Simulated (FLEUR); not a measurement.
**Anisotropy of Ni (c factor at fixed volume 0.97 on the database's cell) with FLEUR**

Aim: the anisotropy of Ni (c factor at fixed volume 0.97 on the database's cell) from single passes in the potential of one collinear state.

Program: FLEUR MaX-R8.1. Level of theory: PBE; all-electron FLAPW, Dirac cores, scalar-relativistic bands. Results are calculated unless marked as measured.

## Step 1: Starting point

Symmetry: I4/mmm, No. 139, tetragonal system. The conventional cell has a = 2.530 Å, b = 2.530 Å, c = 3.418 Å, α = 90.00°, β = 90.00°, γ = 90.00°. Nearest to Ni lie 12 Ni at 2.47 to 2.53 Å.

Structure file:

```xyz
1
Lattice="0.0000 1.7890 1.7091 1.7890 0.0000 1.7091 1.7890 1.7890 0.0000" Properties=species:S:1:pos:R:3 pbc="T T T"
Ni    0.0000    0.0000    0.0000
```

The cell is strained on purpose: c factor at fixed volume 0.97 on the database's cell.

## Step 2: Reference state

The force theorems are single passes in this state's potential, so it has to be converged first.

No symmetry is used, so that later steps may turn the spins freely; k and −k are joined. inpgen writes inp.xml from crystal.txt; cutoffs, mixing, functional, smearing and local orbitals are then set in the file. The k list scf (kpts.xml, not shown) is a Γ-centred 14×14×14 mesh; where the ranks do not divide the number of points, some are split in two of half the weight.

File inp.xml:

```
<?xml version="1.0" encoding="UTF-8" standalone="no"?>
<fleurInput fleurInputVersion="0.39">
   <comment>
      Ni
   </comment>
   <calculationSetup>
      <cutoffs Kmax="3.6" Gmax="10.8" GmaxXC="10.8" numbands="0"/>
      <scfLoop itmax="110" minDistance="0.00002" maxIterBroyd="15" imix="Anderson" alpha="0.05" precondParam="0.0" spinf="2.0" sdNocoIR="T"/>
      <coreElectrons ctail="F" frcor="F" kcrel="0" coretail_lmax="0"/>
      <xcFunctional name="pbe" relativisticCorrections="F"/>
      <magnetism jspins="2" l_noco="F" l_ss="F">
         <qss>0.0 0.0 0.0</qss>
         <mtNocoParams l_mperp="F" l_mtNocoPot="F" l_relaxSQA="F" mag_mixing_scheme="0" mix_RelaxWeightOffD="1.0" l_constrained="F" mix_constr="1.0"/>
         <sourceFreeMag l_sourceFree="F" l_scaleMag="F" mag_scale="1.0"/>
      </magnetism>
      <soc l_soc="F" theta="0.0" phi="0.0" spav="F"/>
      <expertModes spex="0" secvar="F"/>
      <geometryOptimization l_f="F" forcealpha="1.0" forcemix="BFGS" epsdisp="0.00001" epsforce="0.00001"/>
      <ldaU l_linMix="F" mixParam="0.05" spinf="1.0"/>
   </calculationSetup>
   <cell>
      <bzIntegration valenceElectrons="18.0" mode="hist" fermiSmearingEnergy="0.00183747">
         <kPointListSelection listName="scf"/>
         <xi:include xmlns:xi="http://www.w3.org/2001/XInclude" href="kpts.xml"> </xi:include>
      </bzIntegration>
      <xi:include xmlns:xi="http://www.w3.org/2001/XInclude" href="sym.xml"> </xi:include>
      <bulkLattice scale="1.0">
         <bravaisMatrix>
            <row-1>    0.0000000000000000     3.3806708095438540     3.2296873613666879</row-1>
            <row-2>    3.3806708095438540     0.0000000000000000     3.2296873613666879</row-2>
            <row-3>    3.3806708095438540     3.3806708095438540     0.0000000000000000</row-3>
         </bravaisMatrix>
      </bulkLattice>
   </cell>
   <atomSpecies>
      <species name="Nickel (Ni1.000" element="Ni" atomicNumber="28">
         <mtSphere radius="2.28" gridPoints="753" logIncrement="0.016"/>
         <atomicCutoffs lmax="8" lnonsphr="6"/>
         <electronConfig flipSpins="F">
            <coreConfig>(1s1/2) (2s1/2) (2p1/2) (2p3/2)</coreConfig>
            <valenceConfig>(3s1/2) (3p1/2) (3p3/2) (4s1/2) (3d3/2) (3d5/2)</valenceConfig>
            <stateOccupation state="(3d3/2)" spinUp="1.6" spinDown="1.6"/>
            <stateOccupation state="(3d5/2)" spinUp="2.9" spinDown="1.9"/>
         </electronConfig>
         <energyParameters s="4" p="4" d="3" f="4"/>
         <lo type="SCLO" l="0" n="3" eDeriv="0"/>
         <lo type="SCLO" l="1" n="3" eDeriv="0"/>
      </species>
   </atomSpecies>
   <atomGroups>
      <atomGroup species="Nickel (Ni1.000">
         <relPos label="                   1">.0000000000 .0000000000 .0000000000</relPos>
         <force calculate="T" relaxXYZ="TTT"/>
         <nocoParams  alpha="0.0" beta="0.0"/>
      </atomGroup>
   </atomGroups>
   <output dos="F" band="F" slice="F">
      <bandDOS minEnergy="-.5*Htr" maxEnergy="0.5*Htr" sigma="0.015" storeEVData="T"/>
      <plotting iplot="0" polar="F">
         <plot TwoD="T" vec1="  1.0  0.0  0.0" vec2="  0.0  1.0  0.0" vec3="  0.0  0.0  1.0" zero="  0.0  0.0  0.0" file="plot"/>
      </plotting>
      <moessbauerParams electricFieldGradient="F" isomerShift="F" coreHyperfine="F" valenceHyperfine="F"/>
   </output>
</fleurInput>
```

File crystal.txt:

```
Ni
&input film=F cartesian=F /
0.00000000000  1.78897395000  1.70907695000
1.78897395000  0.00000000000  1.70907695000
1.78897395000  1.78897395000  0.00000000000
1.8897261246
1.0 1.0 1.0

1
28 0.00000000000  0.00000000000  0.00000000000 : 1.000

&kpt div1=14 div2=14 div3=14 gamma=T /
```

Run with:

```
OMP_NUM_THREADS=1 inpgen -f crystal.txt -nosym -noco > inpgen.log  # inp.xml is then edited as shown
OMP_NUM_THREADS=1 mpirun -n 4 fleur_MPI > fleur.log
```

Output:

```text
Welcome to FLEUR        (www.flapw.de)
      MaX-Release 8.1          (www.max-centre.eu)

 ========== k-point set info ==========
 Selected k-point list: scf
 k-point list type: mesh
 0 x 0 x 0
 Number of k points: 1376

 ------------Calculation Setup---------------------------
 Number of MPI-tasks      :            4
 Number of PE/node        :            4
 Number of OMP-threads    :            1
 k-points in parallel     :            4
 pe's per k-point         :            1
 No of k-point loops      :          344
 Eigenvalue solver        :       lapack
 Number of basis functions:           70
 Approximate size of matrices (H+S) per k-point:         0.000 GB
 --------------------------------------------------------
 Complex matrix made real
 Complex matrix made real
 Iteration:     1   Distance:       8.47876593 me/bohr^3
 Iteration:     2   Distance:       8.09611202 me/bohr^3
 Iteration:     3   Distance:       5.40619577 me/bohr^3
 Iteration:     4   Distance:       1.60889774 me/bohr^3
 Iteration:     5   Distance:       1.63025784 me/bohr^3
 Iteration:     6   Distance:       0.72347224 me/bohr^3
 Iteration:     7   Distance:       0.72566089 me/bohr^3
 Iteration:     8   Distance:       0.30296185 me/bohr^3
 Iteration:     9   Distance:       0.18848033 me/bohr^3
 Iteration:    10   Distance:       0.12489434 me/bohr^3
 Iteration:    11   Distance:       0.07173853 me/bohr^3
 Iteration:    12   Distance:       0.04397580 me/bohr^3
 Iteration:    13   Distance:       0.00412607 me/bohr^3
 Iteration:    14   Distance:       0.00370481 me/bohr^3
 Iteration:    15   Distance:       0.00270744 me/bohr^3
 Iteration:    16   Distance:       0.00263814 me/bohr^3
 Iteration:    17   Distance:       0.00162674 me/bohr^3
 Iteration:    18   Distance:       0.00051092 me/bohr^3
 Iteration:    19   Distance:       0.00013732 me/bohr^3
 Iteration:    20   Distance:       0.00004254 me/bohr^3
 Iteration:    21   Distance:       0.00004305 me/bohr^3
 Iteration:    22   Distance:       0.00000638 me/bohr^3

 ********************************************************************
 Run finished successfully
 Stop message:
   all done
 ********************************************************************

--- out.xml (last complete iteration) ---
<iteration numberForCurrentRun="   22" overallNumber="   22">
         <energyParameters units="Htr">
            <atomicEP atomType="1" spin="1" branch="4s" branchLowest="-3.49" branchHighest="1.68" value="0.1790014776"/>
            <atomicEP atomType="1" spin="1" branch="4p" branchLowest="-2.02" branchHighest="2.28" value="0.3215402178"/>
            <atomicEP atomType="1" spin="1" branch="3d" branchLowest="-9.99" branchHighest="0.34" value="0.2402593967"/>
            <atomicEP atomType="1" spin="1" branch="4f" branchLowest="-9.99" branchHighest="3.65" value="0.6429757697"/>
            <loAtomicEP atomType="1" spin="1" branch="3s" branchLowest="-35.47" branchHighest="-3.49" value="-3.4901430616"/>
            <loAtomicEP atomType="1" spin="1" branch="3p" branchLowest="-30.43" branchHighest="-2.02" value="-2.0347932369"/>
            <atomicEP atomType="1" spin="2" branch="4s" branchLowest="-3.46" branchHighest="1.70" value="0.1720295386"/>
            <atomicEP atomType="1" spin="2" branch="4p" branchLowest="-1.99" branchHighest="2.30" value="0.3120794659"/>
            <atomicEP atomType="1" spin="2" branch="3d" branchLowest="-9.99" branchHighest="0.37" value="0.2615544925"/>
            <atomicEP atomType="1" spin="2" branch="4f" branchLowest="-9.99" branchHighest="3.66" value="0.6318528467"/>
            <loAtomicEP atomType="1" spin="2" branch="3s" branchLowest="-35.46" branchHighest="-3.46" value="-3.4601310652"/>
            <loAtomicEP atomType="1" spin="2" branch="3p" branchLowest="-30.42" branchHighest="-1.99" value="-2.0055963525"/>
         </energyParameters>
         <bandgap value="0.0000000005" units="eV"/>
         <sumValenceSingleParticleEnergies value="-16.7252193890" units="Htr"/>
         <FermiEnergy value="0.3188179802" units="Htr"/>
         <valenceDensity>
            <mtCharges spin="1">
               <mtCharge atomType="1" total="8.8682710" s="1.2152294" p="3.1897181" d="4.4456628" f="0.0133043"/>
            </mtCharges>
            <mtCharges spin="2">
               <mtCharge atomType="1" total="8.2270966" s="1.2202027" p="3.2105678" d="3.7779038" f="0.0141457"/>
            </mtCharges>
            <spinDependentCharge spin="1" total="9.3052338" interstitial="0.4369628" mtSpheres="8.8682710"/>
            <spinDependentCharge spin="2" total="8.6947662" interstitial="0.4676695" mtSpheres="8.2270966"/>
            <totalCharge value="18.0000000000"/>
         </valenceDensity>
         <coreStates atomType="     1" atomicNumber=" 28" spin="1" kinEnergy="    677.1768767573" eigValSum="   -427.9038056280" lostElectrons=" 0.000000">
            <state n="1" l="0" j="0.5" energy="-301.1233975652" weight="1.0000000000"/>
            <state n="2" l="0" j="0.5" energy="-35.4736765067" weight="1.0000000000"/>
            <state n="2" l="1" j="0.5" energy="-30.8638395421" weight="1.0000000000"/>
            <state n="2" l="1" j="1.5" energy="-30.2214460070" weight="2.0000000000"/>
         </coreStates>
         <coreStates atomType="     1" atomicNumber=" 28" spin="2" kinEnergy="    677.3246561917" eigValSum="   -427.8549937813" lostElectrons=" 0.000000">
            <state n="1" l="0" j="0.5" energy="-301.1235131580" weight="1.0000000000"/>
            <state n="2" l="0" j="0.5" energy="-35.4586182571" weight="1.0000000000"/>
            <state n="2" l="1" j="0.5" energy="-30.8527989430" weight="1.0000000000"/>
            <state n="2" l="1" j="1.5" energy="-30.2100317116" weight="2.0000000000"/>
         </coreStates>
         <allElectronCharges>
            <spinDependentCharge spin="1" total="14.3052338" interstitial="0.4369628" mtSpheres="13.8682710"/>
            <spinDependentCharge spin="2" total="13.6947662" interstitial="0.4676695" mtSpheres="13.2270966"/>
            <totalCharge value="28.0000000003"/>
         </allElectronCharges>
         <magneticMomentsInMTSpheres units="muBohr">
            <globalMagMoment atomType="1" vec="0.00000   0.00000   0.64117"/>
            <localMagMoment atomType="1" vec="0.00000   0.00000   0.64117"/>
         </magneticMomentsInMTSpheres>
         <moessbauerParams unitsHFF="kG" unitsIS="e/bohr^3" unitsEFG="Htr/bohr^2">
         </moessbauerParams>
         <totalEnergy value="    -1520.8303892318" units="Htr">
            <sumOfEigenvalues value="     -872.4840187983">
               <coreElectrons value="-855.7587994094"/>
               <valenceElectrons value="-16.7252193890"/>
            </sumOfEigenvalues>
            <densityCoulombPotentialIntegral value="-2334.9459160961"/>
            <densityEffectivePotentialIntegral value="-2417.5614662241"/>
            <chargeDenXCDenIntegral value="-63.5954316970"/>
            <FockExchangeEnergyValence value="0.0000000000"/>
            <FockExchangeEnergyCore value="0.0000000000"/>
            <atomTypeDependentContributions atomType="1">
               <electronNucleiInteractionDifferentMTs value="1824.9068657484"/>
               <MadelungTerm value="-9.9325811641"/>
            </atomTypeDependentContributions>
            <tkbTimesEntropy value="0.0005803555"/>
            <freeEnergy value="-1520.8309695873"/>
            <extrapolationTo0K value="-1520.8306794095"/>
         </totalEnergy>
         <densityConvergence units="me/bohr^3">
            <chargeDensity spin="1" distance="0.0000024010"/>
            <chargeDensity spin="2" distance="0.0000053992"/>
            <overallChargeDensity distance="0.0000063778"/>
            <spinDensity distance="0.0000053997"/>
         </densityConvergence>
      </iteration>
```

Run time: 90 s. Hardware: 4 MPI ranks of Arm Neoverse V1, shared host; peak memory 0.32 GiB.

Read from the output:

```yaml
free_energy: -41383.9189 eV
program_s_band_gap_on_this_mesh_in_a_metal_only_a_level_spacing: 5.00e-10 eV
magnetization: 0.6105 μB
final_state: ferromagnetic
largest_moment: 0.6412 μB
```

After 22 cycles the largest moment stands at 0.641 μB.

## Step 3: Energy against the direction of the moments, rung 1

Anisotropy is a small difference, so it is taken from sums over occupied states at a frozen potential, where most errors cancel.

One pass with spin–orbit coupling for each direction, from the saved density. Inversion lets half of the mesh serve, which the program's warning doesn't know. The k list mae (kpts.xml, not shown) is a Γ-centred 19×19×19 mesh.

Changes to inp.xml since step 2:

```diff
@@ -6,4 +6,4 @@
    <calculationSetup>
-      <cutoffs Kmax="3.6" Gmax="10.8" GmaxXC="10.8" numbands="0"/>
-      <scfLoop itmax="110" minDistance="0.00002" maxIterBroyd="15" imix="Anderson" alpha="0.05" precondParam="0.0" spinf="2.0" sdNocoIR="T"/>
+      <cutoffs Kmax="3.6" Gmax="10.8" GmaxXC="10.8" numbands="38"/>
+      <scfLoop itmax="1" minDistance="0.00002" maxIterBroyd="15" imix="Anderson" alpha="0.05" precondParam="0.0" spinf="2.0" sdNocoIR="T"/>
       <coreElectrons ctail="F" frcor="F" kcrel="0" coretail_lmax="0"/>
@@ -15,3 +15,3 @@
       </magnetism>
-      <soc l_soc="F" theta="0.0" phi="0.0" spav="F"/>
+      <soc l_soc="T" theta="0.0" phi="0.0" spav="F"/>
       <expertModes spex="0" secvar="F"/>
@@ -22,3 +22,3 @@
       <bzIntegration valenceElectrons="18.0" mode="hist" fermiSmearingEnergy="0.00183747">
-         <kPointListSelection listName="scf"/>
+         <kPointListSelection listName="mae"/>
          <xi:include xmlns:xi="http://www.w3.org/2001/XInclude" href="kpts.xml"> </xi:include>
@@ -63,2 +63,5 @@
    </output>
+   <forceTheorem>
+      <MAE theta="0.0 1.5707963 1.5707963 0.7853982" phi="0.0 -0.7853982 0.0 -0.7853982"/>
+   </forceTheorem>
 </fleurInput>
```

Run with:

```
OMP_NUM_THREADS=1 mpirun -n 4 fleur_MPI -warn_only > fleur.log
```

Output:

```text
[banner, memory and clock lines left out]
Welcome to FLEUR        (www.flapw.de)
      MaX-Release 8.1          (www.max-centre.eu)
************FLEUR-Warning*****************
Error message: k-point set is not compatible to missing time-reversal symmetry in calculation.
Error occurred in subroutine: gen_bz
Error from PE:0/4
Other PEs with error messages:
     1-k-point set is not compatible to missing time-reversal symmetry in calculation.
*****************************************
************FLEUR-Warning*****************
Error message: k-point set is not compatible to missing time-reversal symmetry in calculation.
Error occurred in subroutine: gen_bz
Error from PE:1/4
*****************************************

 ========== k-point set info ==========
 Selected k-point list: mae
 k-point list type: mesh
 0 x 0 x 0
 Number of k points: 3432

 [... set-up left out ...]
 ********************************************************************
 Run finished successfully
 Stop message:
   Forcetheorem MAE
 ********************************************************************

--- out.xml (force theorem) ---
<Forcetheorem_MAE Angles="4" units="Htr">
            <Angle theta="0.0000000" phi="0.0000000" ev-sum="-16.726206359"/>
            <Angle theta="1.5707963" phi="-0.7853982" ev-sum="-16.726203907"/>
            <Angle theta="1.5707963" phi="0.0000000" ev-sum="-16.726203841"/>
            <Angle theta="0.7853982" phi="-0.7853982" ev-sum="-16.726205106"/>
         </Forcetheorem_MAE>
```

The job ended after 49 s (4 MPI ranks; peak memory 0.83 GiB).

Anisotropy energies, by row:

```csv
axis,x,y,z,band energy less the first axis' (meV a cell)
[001],0,0,1,0
[100],0.7071,-0.7071,0,0.06672
[110],1,0,0,0.06852
45 degrees from [001] toward [100],0.5,-0.5,0.7071,0.0341
```

Indices are those of the standard conventional cell; x, y, z give the same directions in the axes of the input.

## Step 4: Energy against the direction of the moments, rung 2

A second rung shows how far the first can be trusted.

The k list mae (kpts.xml, not shown) is a Γ-centred 27×27×27 mesh.

inp.xml is that of step 3.

Output:

```text
[banner, memory and clock lines left out]
Welcome to FLEUR        (www.flapw.de)
      MaX-Release 8.1          (www.max-centre.eu)
************FLEUR-Warning*****************
Error message: k-point set is not compatible to missing time-reversal symmetry in calculation.
Error occurred in subroutine: gen_bz
Error from PE:0/4
Other PEs with error messages:
     2-k-point set is not compatible to missing time-reversal symmetry in calculation.
*****************************************

 ========== k-point set info ==========
 Selected k-point list: mae
 k-point list type: mesh
 0 x 0 x 0
 Number of k points: 9844

 [... set-up left out ...]
 ********************************************************************
 Run finished successfully
 Stop message:
   Forcetheorem MAE
 ********************************************************************

--- out.xml (force theorem) ---
<Forcetheorem_MAE Angles="4" units="Htr">
            <Angle theta="0.0000000" phi="0.0000000" ev-sum="-16.726263028"/>
            <Angle theta="1.5707963" phi="-0.7853982" ev-sum="-16.726260758"/>
            <Angle theta="1.5707963" phi="0.0000000" ev-sum="-16.726260739"/>
            <Angle theta="0.7853982" phi="-0.7853982" ev-sum="-16.726261950"/>
         </Forcetheorem_MAE>
```

It took 2.3 min on 4 MPI ranks; peak memory 2.1 GiB.

Anisotropy energies, by row:

```
                              axis       x        y       z  band energy less the first axis' (meV a cell)
                             [001]       0        0       1                                              0
                             [100]  0.7071  -0.7071       0                                        0.06177
                             [110]       1        0       0                                        0.06229
45 degrees from [001] toward [100]     0.5     -0.5  0.7071                                        0.02933
```

(Continued in part 2 of 2.)

[Logs and program files are shortened in this print: banners, set-up blocks, solver, clock and traceback lines can be left out without a mark of their own.]

[Logs are printed without paths, hosts, clocks, repeated set-up lines and the standing remarks that a program may print on its own settings, such as how far it seeks lower states.]

[Hosts, paths, dates, database ids (printed as entryN), source tags and the programs' standing remarks are cut or masked in the printed files.]

[Where a cell is said to come from a database of computed structures, the database is the Materials Project.]
